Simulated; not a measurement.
**Re_W in Na2WO4 (Fd-3m): charge-transition levels and formation energies**

Charge states of Re_W in Na2WO4 (Fd-3m), set against the band edges. Model: a cell of 56 host atoms with 1 W taken out and 1 Re put in.

Method: place-levels on PBEsol runs: charge-transition levels and formation energies with image-charge correction and potential alignment at the atomic sites.

## Step 1: The structure

The cell holds 56 atoms: 16 Na, 7 W, 1 Re and 32 O. Its edges and angles: a = 9.109 Å, b = 9.109 Å, c = 9.109 Å, α = 90.0°, β = 90.0°, γ = 90.0°. It derives from Na2WO4 (space group Fd-3m). Nearest the centre at fractional (0.500, 0.500, 0.500): Re24 at 0.00 Å, O53 at 1.79 Å, O42 at 1.79 Å, O47 at 1.79 Å, O52 at 1.79 Å, O25 at 3.75 Å, O31 at 3.75 Å, O26 at 3.75 Å.

The host's dielectric constants go in as inputs: 2.87 for the electrons alone, 6.09 with the ions, computed on the host (DFPT, PBEsol).

The cell's shortest repeat is 9.1 Å.

## Step 2: The runs of each charge state

Levels follow from differences of total energies between charge states, each relaxed by itself.

Each atom starts 0.05 Å or so off its site in a random direction: a symmetric start keeps its symmetry, and would miss off-centre moves and Jahn–Teller distortions. Forces are taken at the zone centre alone. The cell holds 2 electrons more than the neutral one, with a uniform background that keeps it neutral on the whole. The electron count is odd, so at least one spin is unpaired; this run locks the moment at 1 μB.

One state's input; the others differ in charge, spin, start and seed, and in occupations where the table says so.

Contents of qm2_M1.relax/input.yaml:

```yaml
crystal:
  lattice:
    - [9.10910608, 0.0, 0.0]
    - [0.0, 9.10910608, 0.0]
    - [0.0, 0.0, 9.10910608]
  atoms:
    - { symbol: Na, position: [0.125, 0.375, 0.375] }
    - { symbol: Na, position: [0.125, 0.875, 0.875] }
[... 2 atom lines left out ...]
    - { symbol: Na, position: [0.375, 0.125, 0.375] }
[... 5 atom lines left out ...]
    - { symbol: Na, position: [0.875, 0.375, 0.625] }
[... 2 atom lines left out ...]
    - { symbol: Na, position: [0.125, 0.625, 0.625] }
[... 9 atom lines left out ...]
    - { symbol: Re, position: [0.5, 0.5, 0.5], spin: 1.0 }
    - { symbol: O, position: [0.36328797, 0.13671203, 0.63671203] }
    - { symbol: O, position: [0.36328797, 0.63671203, 0.13671203] }
[... 1 atom line left out ...]
    - { symbol: O, position: [0.86328797, 0.63671203, 0.63671203] }
    - { symbol: O, position: [0.13671203, 0.36328797, 0.63671203] }
[... 1 atom line left out ...]
    - { symbol: O, position: [0.63671203, 0.36328797, 0.13671203] }
    - { symbol: O, position: [0.63671203, 0.86328797, 0.63671203] }
[... 1 atom line left out ...]
    - { symbol: O, position: [0.13671203, 0.63671203, 0.36328797] }
    - { symbol: O, position: [0.63671203, 0.13671203, 0.36328797] }
    - { symbol: O, position: [0.63671203, 0.63671203, 0.86328797] }
    - { symbol: O, position: [0.36328797, 0.36328797, 0.86328797] }
    - { symbol: O, position: [0.36328797, 0.86328797, 0.36328797] }
    - { symbol: O, position: [0.86328797, 0.36328797, 0.36328797] }
[... 2 atom lines left out ...]
    - { symbol: O, position: [0.38671203, 0.61328797, 0.61328797] }
[... 4 atom lines left out ...]
    - { symbol: O, position: [0.61328797, 0.38671203, 0.61328797] }
[... 4 atom lines left out ...]
    - { symbol: O, position: [0.61328797, 0.61328797, 0.38671203] }
    - { symbol: O, position: [0.38671203, 0.38671203, 0.38671203] }
[... 2 atom lines left out ...]
    - { symbol: O, position: [0.88671203, 0.88671203, 0.38671203] }
  host:
    repeats: [1, 1, 1]
    atoms:
      - { symbol: Na, position: [0.125, 0.375, 0.375] }
      - { symbol: Na, position: [0.125, 0.875, 0.875] }
      # ... 54 more atoms of the perfect host
total_charge: -2
basis:
  ecutwfc: 420
  xc_grid: 2
hamiltonian:
  xc: pbesol
kpoints:
  mp_grid: { grid: [1, 1, 1] }
magnetization:
  spin_polarized: true
  initial_magnetization: 1
  spin_locking: { lock_magnetization: hard }
scf:
  occupations: { method: fixed }
  max_iter: 60
output:
  forces: true
  charged_corrections:
    epsilon: 2.87
    static_epsilon: 6.09
    defect_position: [0.5, 0.5, 0.5]
relax:
  f_tol: 0.02
  max_steps: 80
  random_displacement: { amplitude: 0.05, seed: 3845 }
checkpoint:
  write: "../qm2_M1.relax.run"
  compress: false
  write_wavefunctions: true
  write_every: 100000
```

Started as:

```console
$ dft run input.yaml --threads 4 --pin off --max-ram 6594MiB --backend cpu --events-out ev --progress --plain --runs-dir out
```

The run of this state that the levels use, under PBEsol:

Contents of qm2_M1.point/input.yaml:

```yaml
crystal:
  checkpoint: "../qm2_M1.relax.run"
  host: checkpoint
total_charge: -2
basis:
  ecutwfc: 420
  xc_grid: 2
hamiltonian:
  xc: pbesol
kpoints:
  mp_grid: { grid: [1, 1, 1] }
magnetization:
  spin_polarized: true
  initial_magnetization: 1
  spin_locking: { lock_magnetization: hard }
scf:
  occupations: { method: fermi_dirac, width: 0.01 }
  max_iter: 60
output:
  forces: true
  eigenvalues: true
  charged_corrections:
    epsilon: 2.87
    static_epsilon: 6.09
    defect_position: [0.5, 0.5, 0.5]
  eigenstates: { localisation: true }
  populations: true
  efg: {}
checkpoint:
  read: "../qm2_M1.relax.run"
  write: "../qm2_M1.point.run"
  compress: false
  write_wavefunctions: false
  write_every: 100000
```

Relaxations under PBEsol at the zone centre alone; times on 4 threads of Arm Neoverse V2, shared host:

```csv
charge,moment (μB),occupations,outcome,steps,largest displacement against the far atoms (Å),time
−2,1,fixed,converged,13,0.19,1.8 min
−2,3,fixed,converged,4,0.06,36 s
−1,0,fixed,not converged,-,-,14 s
−1,0,fermi-dirac,converged,9,0.41,46 s
−1,2,fixed,converged,8,0.09,72 s
0,1,fixed,converged,6,0.15,48 s
+1,0,fixed,converged,4,0.08,17 s
```

Single points under PBEsol at the zone centre alone; times on 4 threads of Arm Neoverse V2, shared host:

```csv
charge,moment (μB),occupations,outcome,time
−2,1,fermi-dirac,converged,13 s
−2,3,fermi-dirac,converged,13 s
−1,0,fermi-dirac,converged,3.9 s
−1,2,fermi-dirac,converged,14 s
0,1,fermi-dirac,converged,13 s
+1,0,fermi-dirac,converged,4.7 s
```

Distances (Å) from Re24 to the nearest atoms after relaxation with PBEsol:

```csv
charge,moment (μB),1.,2.,3.,4.,5.,6.
−2,1,O 1.82,O 1.82,O 1.87,O 1.87,Na 3.66,Na 3.66
−2,3,O 1.85,O 1.85,O 1.85,O 1.85,Na 3.72,Na 3.72
−1,0,O 1.81,O 1.81,O 1.81,O 1.81,Na 3.66,Na 3.66
−1,2,O 1.84,O 1.84,O 1.84,O 1.84,Na 3.71,Na 3.71
0,1,O 1.78,O 1.78,O 1.78,O 1.78,O 3.72,O 3.72
+1,0,O 1.73,O 1.73,O 1.73,O 1.73,O 3.69,O 3.69
```

## Step 3: Levels against the band edges, PBEsol

A charged cell interacts with its images and the background, and its potential has another zero than the host's. place-levels removes the first by a point-charge model, screened by the static dielectric constant since the ions have relaxed around the charge, and the second by comparing potentials at atoms far from the defect.

The host is a run of the defect-free crystal in the same cutoffs, grids and k-points, so that basis and sampling errors cancel in part in the differences. Chemical potentials are energies per atom of W (bcc) and Re (hcp), run with the same functional and cutoff.

Contents of levels.point.yaml:

```yaml
host:
  run: host.point.run
states: [qm2_M1.point.run, qm2_M3.point.run, qm1.point.run, qm1_M2.point.run, q0_M1.point.run, qp1.point.run]
geometry_from:
  qm2_M1.point.run: qm2_M1.relax.run
  qm2_M3.point.run: qm2_M3.relax.run
  qm1.point.run: qm1.relax_smeared.run
  qm1_M2.point.run: qm1_M2.relax.run
  q0_M1.point.run: q0_M1.relax.run
  qp1.point.run: qp1.relax.run
  host.point.run: host.relax.run
chemical_potentials:
  W:
    energy: -10256.565169
    dataset: "<sha256 of the dataset>"
  Re:
    energy: -10737.248217
    dataset: <sha256 of the dataset>
```

Started as:

```console
$ dft place-levels levels.point.yaml -- --threads 4 --pin off --max-ram 6594MiB
```

Numbers of over 12 decimals in the logs are rounded to 6 here.

The program printed:

```text
[... repeated set-up lines and file paths are left out, and long positions are rounded to six places ...]
(+1/0) 3.305 eV above the valence edge, 1.672 eV under the conduction edge
(0/-1) 4.543 eV above the valence edge, 0.433 eV under the conduction edge
(-1/-2) 5.943 eV above the valence edge, in the conduction band
formation energy of charge +1: +0.055 eV with the Fermi level at the valence edge
formation energy of charge 0: +3.359 eV with the Fermi level at the valence edge
formation energy of charge -1: +7.902 eV with the Fermi level at the valence edge
formation energy of charge -2: +13.846 eV with the Fermi level at the valence edge
  edges by pbesol, gap 4.976 eV; the host is sampled to repeats of 9.11 Å
  the defect's cells are sampled to repeats of 9.11 Å, like sampling
  charge +1: -124138.0395 eV with its correction of +0.355 eV, at epsilon 6.09, aligned at sites: -0.0134 eV, mean over 23 atomic sites at or beyond 4.55 Å from the defect at [0.5000, 0.5000, 0.5000], with -0.000000 for the charge's moments and without [...]
  charge 0: +0.000 eV for its dipole among its images, +0.000 omitted
  charge -1: -124121.4450 eV with its correction of +0.334 eV, at epsilon 6.09, aligned at sites: +0.0344 eV, mean over 23 atomic sites at or beyond 4.55 Å from the defect at [0.5000, 0.5000, 0.5000], with +0.000000 for the charge's moments and without [...]
  charge -2: -124111.1285 eV with its correction of +1.119 eV, at epsilon 6.09, aligned at sites: +0.1771 eV, mean over 23 atomic sites at or beyond 4.55 Å from the defect at [0.5000, 0.5000, 0.5000], with +0.000000 for the charge's moments and without [...]
  charge -1: states[3] (qm1_M2.point.run) stands 0.281 eV higher, with a moment of 2.00 μB against 0.00
  charge -2: states[0] (qm2_M1.point.run) stands 0.008 eV higher, with a moment of 1.00 μB against 3.00
  of the host: its band edges are its mesh's, and a band can turn off it. A run with kpoints.band_path: { path: [VBM, CBM], npoints: 1 } finds the zone's; [...]
  of states[5] (qp1.point.run): how wide its charge is, is not read beside other atoms or cores, and a band state would take no correction. [...]
  of states[4] (q0_M1.point.run): its only k-point is the zone centre, where a defect's energies can be off by tenths of an eV or more: see "From the zone centre to a mesh" in the quickstart; [...]
  of states[2] (qm1.point.run): how wide its charge is, is not read beside other atoms or cores, and a band state would take no correction. [...]
  of states[1] (qm2_M3.point.run): how wide its charge is, is not read beside other atoms or cores, and a band state would take no correction. [...]
  of states[3] (qm1_M2.point.run): how wide its charge is, is not read beside other atoms or cores, and a band state would take no correction. [...]
  of states[0] (qm2_M1.point.run): how wide its charge is, is not read beside other atoms or cores, and a band state would take no correction. [...]
```

Run time: 0.42 s. Hardware: 4 threads of Arm Neoverse V2, shared host.

Levels between the charges placed, in eV above the valence top:

```csv
,gap (eV),(+1/0),(0/−1),(−1/−2)
PBEsol,4.98,3.30,4.54,5.94
```

Corrections by state:

```csv
charge,moment (μB),image terms and alignment (eV),band filling (eV),ε used,"over the lowest of its charge, as the program ranks them, band filling apart (eV)"
+1,0.0,0.355,-,6.09,0.000
0,1.0,0.000,-,-,0.000
−1,0.0,0.334,-,6.09,0.000
−2,3.0,1.119,-,6.09,0.000
−1,2.0,0.328,-,6.09,0.281
−2,1.0,1.152,-,6.09,0.008
```

From the program's caveats on the states, each cut to its opening words:

- charge +1, −1, −2 (3 μB), −1 (2 μB), −2 (1 μB): how wide its charge is, is not read beside other atoms or cores, and a band state would take no correction
- charge +1, 0 (1 μB), −1, −2 (3 μB), −1 (2 μB), −2 (1 μB): its only k-point is the zone centre, where a defect's energies can be off by tenths of an eV or more
- charge +1, 0 (1 μB), −1, −2 (3 μB): a level lies in a band, but no band-filling correction could be formed, because of charge -2: the change also turns a spin, or the two runs' moments point [...]
- charge +1, −2 (1 μB): its displacements don't fall off away from the defect: farther atoms stand 0.04 Å off the host's places
- charge 0 (1 μB): its displacements don't fall off away from the defect: farther atoms stand 0.016 Å off the host's places
- charge 0 (1 μB), −2 (3 μB), −1 (2 μB), −2 (1 μB): flagged: stability check not made
- charge −1: its alignment with the host at atomic sites is doubtful: the mean over the far sites moves by -0.0844 eV from their farther parts to their nearer, more than [...]
- charge −1: its displacements don't fall off away from the defect: farther atoms stand 0.026 Å off the host's places
- charge −2 (3 μB): its alignment with the host at atomic sites is doubtful: the mean over the far sites moves by -0.0576 eV from their farther parts to their nearer, more than [...]
- charge −2 (3 μB): its displacements don't fall off away from the defect: farther atoms stand 0.025 Å off the host's places
- charge −1 (2 μB): its displacements don't fall off away from the defect: farther atoms stand 0.024 Å off the host's places
- charge −2 (1 μB): its alignment with the host at atomic sites is doubtful: the mean over the far sites moves by -0.1063 eV from their farther parts to their nearer, more than [...]

Chemical potentials of the elements' reference phases, run alike. Formation energies (elemental references), with the Fermi level at the valence top and at the conduction bottom (gap 4.98 eV):

```csv
charge,at valence top (eV),at conduction bottom (eV),correction included (eV)
+1,0.05,5.03,0.35
0,3.36,3.36,0.00
−1,7.90,2.93,0.33
−2,13.85,3.89,1.12
```

```tsv
Fermi level (eV)	lowest formation energy (eV)
0.00	0.05
0.45	0.51
0.90	0.96
1.36	1.41
1.81	1.86
2.26	2.31
2.72	2.77
3.17	3.22
3.62	3.36
4.07	3.36
4.52	3.36
4.98	2.93
```

Transition levels lie at 3.30 eV (+1/0) and 4.54 eV (0/−1) above the valence top.

## Step 4: What a wrong or other choice does

The levels are placed again with one choice changed, to see how much they rest on it.

levels.try0.yaml is levels.point.yaml with these lines changed:

```diff
+epsilon: 1.0001
+static_epsilon: 1.0001
```

Started as:

```console
$ dft place-levels levels.try0.yaml -- --threads 4 --pin off --max-ram 6594MiB
```

The program printed:

```text
(+1/0) 2.182 eV above the valence edge, 2.794 eV under the conduction edge
(0/-1) 5.665 eV above the valence edge, in the conduction band
(-1/-2) 9.305 eV above the valence edge, in the conduction band
formation energy of charge +1: +1.177 eV with the Fermi level at the valence edge
formation energy of charge 0: +3.359 eV with the Fermi level at the valence edge
formation energy of charge -1: +9.024 eV with the Fermi level at the valence edge
formation energy of charge -2: +18.329 eV with the Fermi level at the valence edge
  edges by pbesol, gap 4.976 eV; the host is sampled to repeats of 9.11 Å
[... the lines on each state left out ...]
```

Elapsed: 0.41 s, on 4 threads of Arm Neoverse V2, shared host.

The change: no screening of the image charge.

Levels in eV above the valence top; the changed ones are not the defect's:

```csv
,gap (eV),(+1/0),(0/−1),(−1/−2)
changed,4.98,2.18,5.66,9.30
as set up,4.98,3.30,4.54,5.94
```

The largest shift is 3.36 eV.

## Step 5: What a wrong or other choice does

The levels are placed again with one choice changed, to see how much they rest on it.

levels.try1.yaml is levels.point.yaml with these lines changed:

```diff
+epsilon: 3.82
+static_epsilon: 8.1
```

Started as:

```console
$ dft place-levels levels.try1.yaml -- --threads 4 --pin off --max-ram 6594MiB
```

The program printed:

```text
(+1/0) 3.359 eV above the valence edge, 1.617 eV under the conduction edge
(0/-1) 4.488 eV above the valence edge, 0.488 eV under the conduction edge
(-1/-2) 5.779 eV above the valence edge, in the conduction band
formation energy of charge +1: -0.000 eV with the Fermi level at the valence edge
formation energy of charge 0: +3.359 eV with the Fermi level at the valence edge
formation energy of charge -1: +7.848 eV with the Fermi level at the valence edge
formation energy of charge -2: +13.627 eV with the Fermi level at the valence edge
  edges by pbesol, gap 4.976 eV; the host is sampled to repeats of 9.11 Å
[... the lines on each state left out ...]
```

The job ended after 0.41 s (4 threads of Arm Neoverse V2, shared host).

The change: dielectric constants a third too high.

Levels in eV above the valence top; the changed ones are not the defect's:

```csv
,gap (eV),(+1/0),(0/−1),(−1/−2)
changed,4.98,3.36,4.49,5.78
as set up,4.98,3.30,4.54,5.94
```

The largest shift is 0.16 eV.

## Step 6: Summary of results

```yaml
gap_of_the_host: 4.98 eV (PBEsol)
level_plus_1_over_0: 3.30 eV above the valence top
level_0_minus_1: 4.54 eV above the valence top
level_minus_1_minus_2: 5.94 eV above the valence top, past the conduction bottom
lowest_of_the_charges_placed_just_above_the_valence_top_0p02_ev: +1
lowest_of_the_charges_placed_just_below_the_conduction_bottom_0p02_ev: −1
lowest_formation_energy_at_mid_gap_of_the_charges_run_elemental_references: 2.54 eV
```

In words: Of the charges placed (−2, −1, 0 and +1), the lowest changes at 3.30 eV (+1/0) and 4.54 eV (0/−1) above the valence top, in a gap of 4.98 eV. Charges above +1 were not placed, so these runs say nothing of levels that involve them. States placed: +1 at 0 μB; 0 at 1 μB; −1 at 0 μB and 2 μB; −2 at 3 μB and 1 μB. Other spin states or structures, where not listed, weren't placed. Re is taken at its element; compounds, which aren't counted here, bound the chemical potentials and would shift these formation energies. The host's edges are those of its k-mesh, which holds the zone centre of the supercell; an edge off that mesh would narrow the gap. The program doubts the alignment of potentials for at least one state, a sign that the cell is small. Keep in mind: sampling at the zone centre alone can move energies of charged and open-shell states by tenths of an eV or more in cells of this size; PBEsol makes the gap too small and tends to spread out bound carriers; where a gas molecule sets a chemical potential or the host's formation energy, its binding is uncorrected; spin–orbit coupling, which can matter with heavy atoms, is left out.

[Logs are printed without paths, hosts, clocks, repeated set-up lines and the standing remarks that a program may print on its own settings, such as how far it seeks lower states.]

[Hosts, paths, dates, database ids (printed as entryN), source tags and the programs' standing remarks are cut or masked in the printed files.]

[Where a table of states has a column of steps, it counts the stored structures, which are thinned; the runs took as many ionic steps or more.]

[A defect's name tells the site on which it was built; relaxed atoms can leave that site.]

[For some hosts the program warned that the k-mesh of the response run may be too coarse for force constants and the static dielectric constant; such warnings are not shown here.]
